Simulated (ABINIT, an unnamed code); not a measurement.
**Converging GW for SiO2 (Quartz) in ABINIT**

Aim: raise bands and screening cutoff together for SiO2 (Quartz) and follow gap and time.

Program: ABINIT 10.8.3. Level of theory: LDA and many-body steps on it, plane waves. Results are calculated unless marked as measured.

## 1. Starting point

The structure is trigonal, space group P3_121 (No. 152). The conventional cell has a = 4.916 Å, b = 4.916 Å, c = 5.409 Å, α = 90.00°, β = 90.00°, γ = 120.00°. Si has 4 O at 1.61 Å nearest. Nearest to O lie 2 Si at 1.61 Å. Farther neighbours and most contacts between anions are not listed.

The cell and positions come from the Crystallography Open Database and are kept as given unless a step says otherwise.

## 2. Empty states on the mesh, 3×3×4 mesh, 731 bands

This step: ABINIT 10.8.3; DFT, LDA, plane waves, norm-conserving pseudopotentials.

The sums over transitions need many empty states on a uniform mesh; this step solves for them.

The input, run.abi:

```
acell 3*1.0 Angstrom
rprim 
  4.915799999986 0.000000000003 0.000000000000
  -2.457899999996 4.257207679910 0.000000000000
  0.000000000000 0.000000000000 5.409100000000
ntypat 2
znucl 14 8
natom 9
typat 1 1 1 2 2 2 2 2 2
xred 
  0.530300000000 0.000000000000 0.333333333333
  0.000000000000 0.530300000000 0.666666666667
  0.469700000000 0.469700000000 -0.000000000000
  0.146200000000 0.414200000000 0.881000000000
  0.585800000000 0.732000000000 0.214333333333
  0.268000000000 0.853800000000 0.547666666667
  0.414200000000 0.146200000000 0.119000000000
  0.732000000000 0.585800000000 0.785666666667
  0.853800000000 0.268000000000 0.452333333333
pp_dirpath "pseudos"
pseudos "Si.upf, O.upf"
ecut 36
ngkpt 3 3 4
nshiftk 1
shiftk 0 0 0
kptopt 1
chksymbreak 0
iscf -2
irdden 1
istwfk *1
nband 731
nbdbuf 66
tolwfr 1e-09
nstep 60
prtvol 0
indata_prefix "in"
outdata_prefix "out"
tmpdata_prefix "tmp"
```

Run with:

```console
OMP_NUM_THREADS=1 mpirun -n 10 abinit run.abi > log
```

Numbers of over 12 decimals in the logs are rounded to 6 here.

What it wrote:

```text
.Version 10.8.3 of ABINIT. v10.8.2 released Aug 2026.

 Symmetries : space group P3_1 2 1 (#152); Bravais hP (primitive hexag.)
[... echo of the input left out ...]
== DATASET  1 ==================================================================
-   mpi_nproc: 10, omp_nthreads: 1 (-1 if OMP is not activated)

--- !DatasetInfo
iteration_state: {dtset: 1, }
dimensions: {natom: 9, nkpt: 10, mband: 731, nsppol: 1, nspinor: 1, nspden: 1, mpw: 7935, }
cutoff_energies: {ecut:  36.0, pawecutdg:  -1.0, }
[...]
6.76624    6.77715    6.77723    6.78219    6.78861    6.78867    6.79570    6.79573
   6.79665    6.80321    6.80346    6.81048    6.81388    6.83363    6.83558    6.83846
   6.83957    6.87054    6.88453
 prteigrs : prtvol=0 or 1, do not print more k-points.

== END DATASET(S) ==============================================================
================================================================================

 -outvars: echo values of variables after computation  --------
            nband         731
             nkpt          10
          spgroup         152
 [... the other variables as echoed above ...]

 Calculation completed.
```

The job ended after 12 min (10 MPI ranks of Arm Neoverse V1, shared host; peak memory 2.1 GiB).

Numbers from this step:

* gap: 5.801 eV
* k of the valence top: 0.3333, 0.3333, 0
* k of the conduction bottom: 0, 0, 0
* least direct gap: 6.126 eV
* k points computed: 10
* lowest point of the top converged band, above the valence top: 174.4625 eV

On this mesh the gap is 5.801 eV.

The density comes from a self-consistent run that is not shown.

## 3. Screening, 3×3×4 mesh, 104 bands, screening to 95.2 eV

The RPA dielectric matrix is built and inverted for each q.

This step: RPA screening on LDA, plane waves, norm-conserving pseudopotentials.

Edit run.abi of step 2 so:

```diff
@@ -27,10 +27,11 @@
 chksymbreak 0
-iscf -2
-irdden 1
 istwfk *1
-nband 731
-nbdbuf 66
-tolwfr 1e-09
-nstep 60
-prtvol 0
+occopt 1
+irdwfk 1
+optdriver 3
+nband 104
+ecuteps 3.5
+inclvkb 2
+awtr 1
+symchi 1
 indata_prefix "in"
```

Run with:

```console
OMP_NUM_THREADS=1 mpirun -n 16 abinit run.abi > log
```

What it wrote:

```text
.Version 10.8.3 of ABINIT. v10.8.2 released Aug 2026.

 Symmetries : space group P3_1 2 1 (#152); Bravais hP (primitive hexag.)
[... echo of the input left out ...]
== DATASET  1 ==================================================================
-   mpi_nproc: 16, omp_nthreads: 1 (-1 if OMP is not activated)

--- !DatasetInfo
iteration_state: {dtset: 1, }
dimensions: {natom: 9, nkpt: 10, mband: 104, nsppol: 1, nspinor: 1, nspden: 1, mpw: 7935, }
cutoff_energies: {ecut:  36.0, pawecutdg:  -1.0, }
electrons: {nelect:   4.80000000E+01, charge:   0.00000000E+00, occopt:   1.00000000E+00, tsmear:   1.00000000E-02, }

 SCREENING: Calculation of the susceptibility and dielectric matrices

 Based on a program developped by R.W. Godby, V. Olevano, G. Onida, and L. Reining.
 Incorporated in ABINIT by V. Olevano, G.-M. Rignanese, and M. Torrent.
.Using double precision arithmetic ; gwpc =  8

[... cell and pseudopotentials left out ...]
--------------------------------------------------------------------------------

 ==== K-mesh for the wavefunctions ====
 Number of points in the irreducible wedge :    10
[... list of points left out ...]
 Together with  6 symmetry operations and time-reversal symmetry
 yields    36 points in the full Brillouin Zone.

 ==== Q-mesh for the screening function ====
 Number of points in the irreducible wedge :    10
[... list of points left out ...]
 Together with  6 symmetry operations and time-reversal symmetry
 yields    36 points in the full Brillouin Zone.

 setmesh: FFT mesh size selected  =    30x   30x   36
          total number of points  =        32400

 vcoul_init : cutoff-mode = AUXILIARY_FUNCTION
 q-points for optical limit:   1
     1)      0.000010    0.000020    0.000030

- screening: taking advantage of time-reversal symmetry
- Maximum band index for partially occupied states nbvw = 24
- Remaining bands to be divided among processors   nbcw = 80
- Number of bands treated by each node ~5

 Number of electrons calculated from density =   48.0000; Expected =   48.0000
 average of density, n =  0.062835
 r_s =    1.5604
 omega_plasma =   24.1800 [eV]

 calculating chi0 at frequencies [eV] :
  1    0.000000E+00    0.000000E+00
  2    0.000000E+00    2.417998E+01

--------------------------------------------------------------------------------
  q-point number  1        q = ( 0.000000, 0.000000, 0.000000) [r.l.u.]
--------------------------------------------------------------------------------
[... chi0 elements left out ...]
 For q-point:  0.000010 0.000020 0.000030
  dielectric constant =   2.4021
  dielectric constant without local fields =   2.5751

  Average fulfillment of the sum rule on Im[epsilon] for q-point    1 :     47.29  [%]
[... wings left out ...]
  q-point number  2        q = ( 0.333333, 0.000000, 0.000000) [r.l.u.]
--------------------------------------------------------------------------------
[... chi0 elements left out ...]
  Average fulfillment of the sum rule on Im[epsilon] for q-point    2 :     55.56  [%]

 [... 8 further q-points ...]
```

It took 32 s on 16 MPI ranks; peak memory 5.2 GiB.

Numbers from this step:

```yaml
eps_infinity_with_local_fields_on_this_mesh_along_the_program_s_q_direction: 2.402
the_same_without_local_fields: 2.575
plasma_frequency: 24.18 eV
plane_waves_in_the_screening_matrix: 225
```

Local fields lower ε∞ by 7 %. On a Γ-centred mesh this coarse the value itself is usually too large, while a short band sum pulls it down.

## 4. 104 bands, 95.2 eV

The self-energy is evaluated for the states that the input lists, and the levels follow from it, in one-shot runs by the linearised quasiparticle equation.

This step: G0W0 on LDA, plane waves, norm-conserving pseudopotentials.

Edit run.abi of step 3 so:

```diff
@@ -30,8 +30,17 @@
 irdwfk 1
-optdriver 3
+optdriver 4
 nband 104
+gwcalctyp 0
+ecutsigx 36
+symsigma 1
+nkptgw 2
+kptgw 
+  0.3333333333 0.3333333333 0.0000000000
+  0.0000000000 0.0000000000 0.0000000000
+bdgw 
+  22 26
+  23 27
 ecuteps 3.5
-inclvkb 2
-awtr 1
-symchi 1
+irdscr 1
+ppmodel 1
 indata_prefix "in"
```

What it wrote:

```text
.Version 10.8.3 of ABINIT. v10.8.2 released Aug 2026.

 Symmetries : space group P3_1 2 1 (#152); Bravais hP (primitive hexag.)
[... echo of the input left out ...]
== DATASET  1 ==================================================================
-   mpi_nproc: 16, omp_nthreads: 1 (-1 if OMP is not activated)

--- !DatasetInfo
iteration_state: {dtset: 1, }
dimensions: {natom: 9, nkpt: 10, mband: 104, nsppol: 1, nspinor: 1, nspden: 1, mpw: 7935, }
cutoff_energies: {ecut:  36.0, pawecutdg:  -1.0, }
electrons: {nelect:   4.80000000E+01, charge:   0.00000000E+00, occopt:   1.00000000E+00, tsmear:   1.00000000E-02, }

 SIGMA: Calculation of the GW corrections

 Based on a program developped by R.W. Godby, V. Olevano, G. Onida, and L. Reining.
 Incorporated in ABINIT by V. Olevano, G.-M. Rignanese, and M. Torrent.
.Using double precision arithmetic ; gwpc =  8

[... cell and pseudopotentials left out ...]
--------------------------------------------------------------------------------

 ==== K-mesh for the wavefunctions ====
 Number of points in the irreducible wedge :    10
[... list of points left out ...]
 Together with  6 symmetry operations and time-reversal symmetry
 yields    36 points in the full Brillouin Zone.

 ==== Q-mesh for screening function ====
 Number of points in the irreducible wedge :    10
[... list of points left out ...]
 Together with  6 symmetry operations and time-reversal symmetry
 yields    36 points in the full Brillouin Zone.

 vcoul_init : cutoff-mode = AUXILIARY_FUNCTION
 q-points for optical limit:   1
     1)      0.000010    0.000020    0.000030
 setmesh: FFT mesh size selected  =    45x   45x   60
          total number of points  =       121500

 Number of electrons calculated from density =   48.0000; Expected =   48.0000
 average of density, n =  0.062835
 r_s =    1.5604
 omega_plasma =   24.1800 [eV]

 === KS Band Gaps ===
  >>>> For spin  1
   Minimum direct gap =   6.1255 [eV], located at k-point      :   0.0000  0.0000  0.0000
   Fundamental gap    =   5.8014 [eV], Top of valence bands at :   0.3333  0.3333  0.0000
                                       Bottom of conduction at :   0.0000  0.0000  0.0000
 SIGMA fundamental parameters:
 PLASMON POLE MODEL  1
 number of plane-waves for SigmaX                 7935
 number of plane-waves for SigmaC and W            225
 number of plane-waves for wavefunctions          7935
 number of bands                                   104
 number of independent spin polarizations            1
 number of spinorial components                      1
 number of k-points in IBZ                          10
 number of q-points in IBZ                          10
 number of symmetry operations                       6
 number of k-points in BZ                           36
 number of q-points in BZ                           36
 number of frequencies for dSigma/dE                 9
 frequency step for dSigma/dE [eV]                0.25
 number of omega for Sigma on real axis              0
 max omega for Sigma on real axis  [eV]           0.00
 zcut for avoiding poles [eV]                     0.10

 EPSILON^-1 parameters (SCR file):
 dimension of the eps^-1 matrix on file            225
 dimension of the eps^-1 matrix used               225
 number of plane-waves for wavefunctions          7935
 number of bands                                   104
 number of q-points in IBZ                          10
 number of frequencies                               2
 number of real frequencies                          1
 number of imag frequencies                          1

 matrix elements of self-energy operator (all in [eV])

 Perturbative Calculation

--- !SelfEnergy_ee
iteration_state: {dtset: 1, }
kpoint     : [   0.333,    0.333,    0.000, ]
spin       : 1
KS_gap     :    8.700
QP_gap     :   12.048
Delta_QP_KS:    3.349
data: !SigmaeeData |
     Band     E0 <VxcDFT>   SigX SigC(E0)      Z dSigC/dE  Sig(E)    E-E0       E
       22  -0.320 -19.498 -25.443   4.338   0.818  -0.222 -20.812  -1.314  -1.635
       23  -0.320 -19.498 -25.443   4.338   0.818  -0.222 -20.812  -1.314  -1.635
       24   0.118 -19.840 -25.684   4.327   0.819  -0.221 -21.083  -1.243  -1.124
       25   8.818 -12.569  -7.125  -2.999   0.861  -0.161 -10.463   2.106  10.924
       26   8.818 -12.569  -7.125  -2.999   0.861  -0.161 -10.463   2.106  10.924

--- !SelfEnergy_ee
iteration_state: {dtset: 1, }
kpoint     : [   0.000,    0.000,    0.000, ]
spin       : 1
KS_gap     :    6.125
QP_gap     :    9.078
Delta_QP_KS:    2.952
data: !SigmaeeData |
     Band     E0 <VxcDFT>   SigX SigC(E0)      Z dSigC/dE  Sig(E)    E-E0       E
       23  -0.206 -19.281 -25.136   4.265   0.819  -0.220 -20.584  -1.303  -1.509
       24  -0.206 -19.281 -25.136   4.265   0.819  -0.220 -20.584  -1.303  -1.509
       25   5.920 -11.309  -6.504  -2.914   0.872  -0.147  -9.660   1.649   7.569
       26   9.156 -10.834  -5.317  -3.135   0.866  -0.154  -8.770   2.063  11.220
       27   9.156 -10.834  -5.317  -3.135   0.866  -0.154  -8.770   2.063  11.220

== END DATASET(S) ==============================================================
================================================================================

 -outvars: echo values of variables after computation  --------
           etotal      0.0000000000E+00
            nband         104
             nkpt          10
          spgroup         152
 [... the other variables as echoed above ...]

 Calculation completed.
```

Elapsed: 5.5 s, on 16 MPI ranks; peak memory 3.1 GiB; 84 s of CPU time.

This step gave:

```yaml
g0w0_gap_on_the_points_computed: 8.693 eV
starting_gap_on_the_mesh: 5.801 eV
k_of_the_valence_top: 0.3333, 0.3333, 0
k_of_the_conduction_bottom: 0, 0, 0
z_at_the_valence_top: 0.819
z_at_the_conduction_bottom: 0.872
least_direct_g0w0_gap_on_the_computed_points: 9.078 eV
```

The gap on the mesh goes from 5.80 eV to 8.69 eV, a correction of +2.89 eV.

## 5. Screening, 3×3×4 mesh, 285 bands, screening to 176.9 eV

This step: RPA screening on LDA, plane waves, norm-conserving pseudopotentials.

Edit run.abi of step 4 so:

```diff
@@ -30,17 +30,8 @@
 irdwfk 1
-optdriver 4
-nband 104
-gwcalctyp 0
-ecutsigx 36
-symsigma 1
-nkptgw 2
-kptgw 
-  0.3333333333 0.3333333333 0.0000000000
-  0.0000000000 0.0000000000 0.0000000000
-bdgw 
-  22 26
-  23 27
-ecuteps 3.5
-irdscr 1
-ppmodel 1
+optdriver 3
+nband 285
+ecuteps 6.5
+inclvkb 2
+awtr 1
+symchi 1
 indata_prefix "in"
```

What it wrote:

```text
.Version 10.8.3 of ABINIT. v10.8.2 released Aug 2026.

 Symmetries : space group P3_1 2 1 (#152); Bravais hP (primitive hexag.)
[... echo of the input left out ...]
== DATASET  1 ==================================================================
-   mpi_nproc: 16, omp_nthreads: 1 (-1 if OMP is not activated)

--- !DatasetInfo
iteration_state: {dtset: 1, }
dimensions: {natom: 9, nkpt: 10, mband: 285, nsppol: 1, nspinor: 1, nspden: 1, mpw: 7935, }
cutoff_energies: {ecut:  36.0, pawecutdg:  -1.0, }
electrons: {nelect:   4.80000000E+01, charge:   0.00000000E+00, occopt:   1.00000000E+00, tsmear:   1.00000000E-02, }

 SCREENING: Calculation of the susceptibility and dielectric matrices

 Based on a program developped by R.W. Godby, V. Olevano, G. Onida, and L. Reining.
 Incorporated in ABINIT by V. Olevano, G.-M. Rignanese, and M. Torrent.
.Using double precision arithmetic ; gwpc =  8

[... cell and pseudopotentials left out ...]
--------------------------------------------------------------------------------

 ==== K-mesh for the wavefunctions ====
 Number of points in the irreducible wedge :    10
[... list of points left out ...]
 Together with  6 symmetry operations and time-reversal symmetry
 yields    36 points in the full Brillouin Zone.

 ==== Q-mesh for the screening function ====
 Number of points in the irreducible wedge :    10
[... list of points left out ...]
 Together with  6 symmetry operations and time-reversal symmetry
 yields    36 points in the full Brillouin Zone.

 setmesh: FFT mesh size selected  =    36x   36x   45
          total number of points  =        58320

 vcoul_init : cutoff-mode = AUXILIARY_FUNCTION
 q-points for optical limit:   1
     1)      0.000010    0.000020    0.000030

- screening: taking advantage of time-reversal symmetry
- Maximum band index for partially occupied states nbvw = 24
- Remaining bands to be divided among processors   nbcw = 261
- Number of bands treated by each node ~16

 Number of electrons calculated from density =   48.0000; Expected =   48.0000
 average of density, n =  0.062835
 r_s =    1.5604
 omega_plasma =   24.1800 [eV]

 calculating chi0 at frequencies [eV] :
  1    0.000000E+00    0.000000E+00
  2    0.000000E+00    2.417998E+01

--------------------------------------------------------------------------------
  q-point number  1        q = ( 0.000000, 0.000000, 0.000000) [r.l.u.]
--------------------------------------------------------------------------------
[... chi0 elements left out ...]
 For q-point:  0.000010 0.000020 0.000030
  dielectric constant =   2.3830
  dielectric constant without local fields =   2.6028

  Average fulfillment of the sum rule on Im[epsilon] for q-point    1 :     75.43  [%]
[... wings left out ...]
  q-point number  2        q = ( 0.333333, 0.000000, 0.000000) [r.l.u.]
--------------------------------------------------------------------------------
[... chi0 elements left out ...]
  Average fulfillment of the sum rule on Im[epsilon] for q-point    2 :     79.83  [%]

 [... 8 further q-points ...]
```

Run time: 4.2 min. Hardware: 16 MPI ranks; peak memory 9.1 GiB; 67 min of CPU time.

This step gave:

- ε∞ with local fields, on this mesh, along the program's q direction: 2.383
- the same without local fields: 2.603
- plasma frequency: 24.18 eV
- plane waves in the screening matrix: 575

(Part 1 of 2 ends here.)

[Paths, hosts, dates, memory and timing lines, banners, echoed tables and standing remarks are left out of the program output.]

[Logs are printed without paths, hosts, clocks, repeated set-up lines and the standing remarks that a program may print on its own settings, such as how far it seeks lower states.]

[Runs of the session that timed out or met a known fault of the program may be left out.]

[Hosts, paths, dates, database ids (printed as entryN), source tags and the programs' standing remarks are cut or masked in the printed files.]

[G0W0 gaps are taken among the corrected bands and points alone; a level outside them can change the order at an edge.]

[Where the unnamed code stands beside ABINIT at settings called matched, ABINIT's density can come from a denser mesh and the files from another edition; pairs whose starting gaps differed by over 0.03 eV were left out, so agreement reads better than it is.]
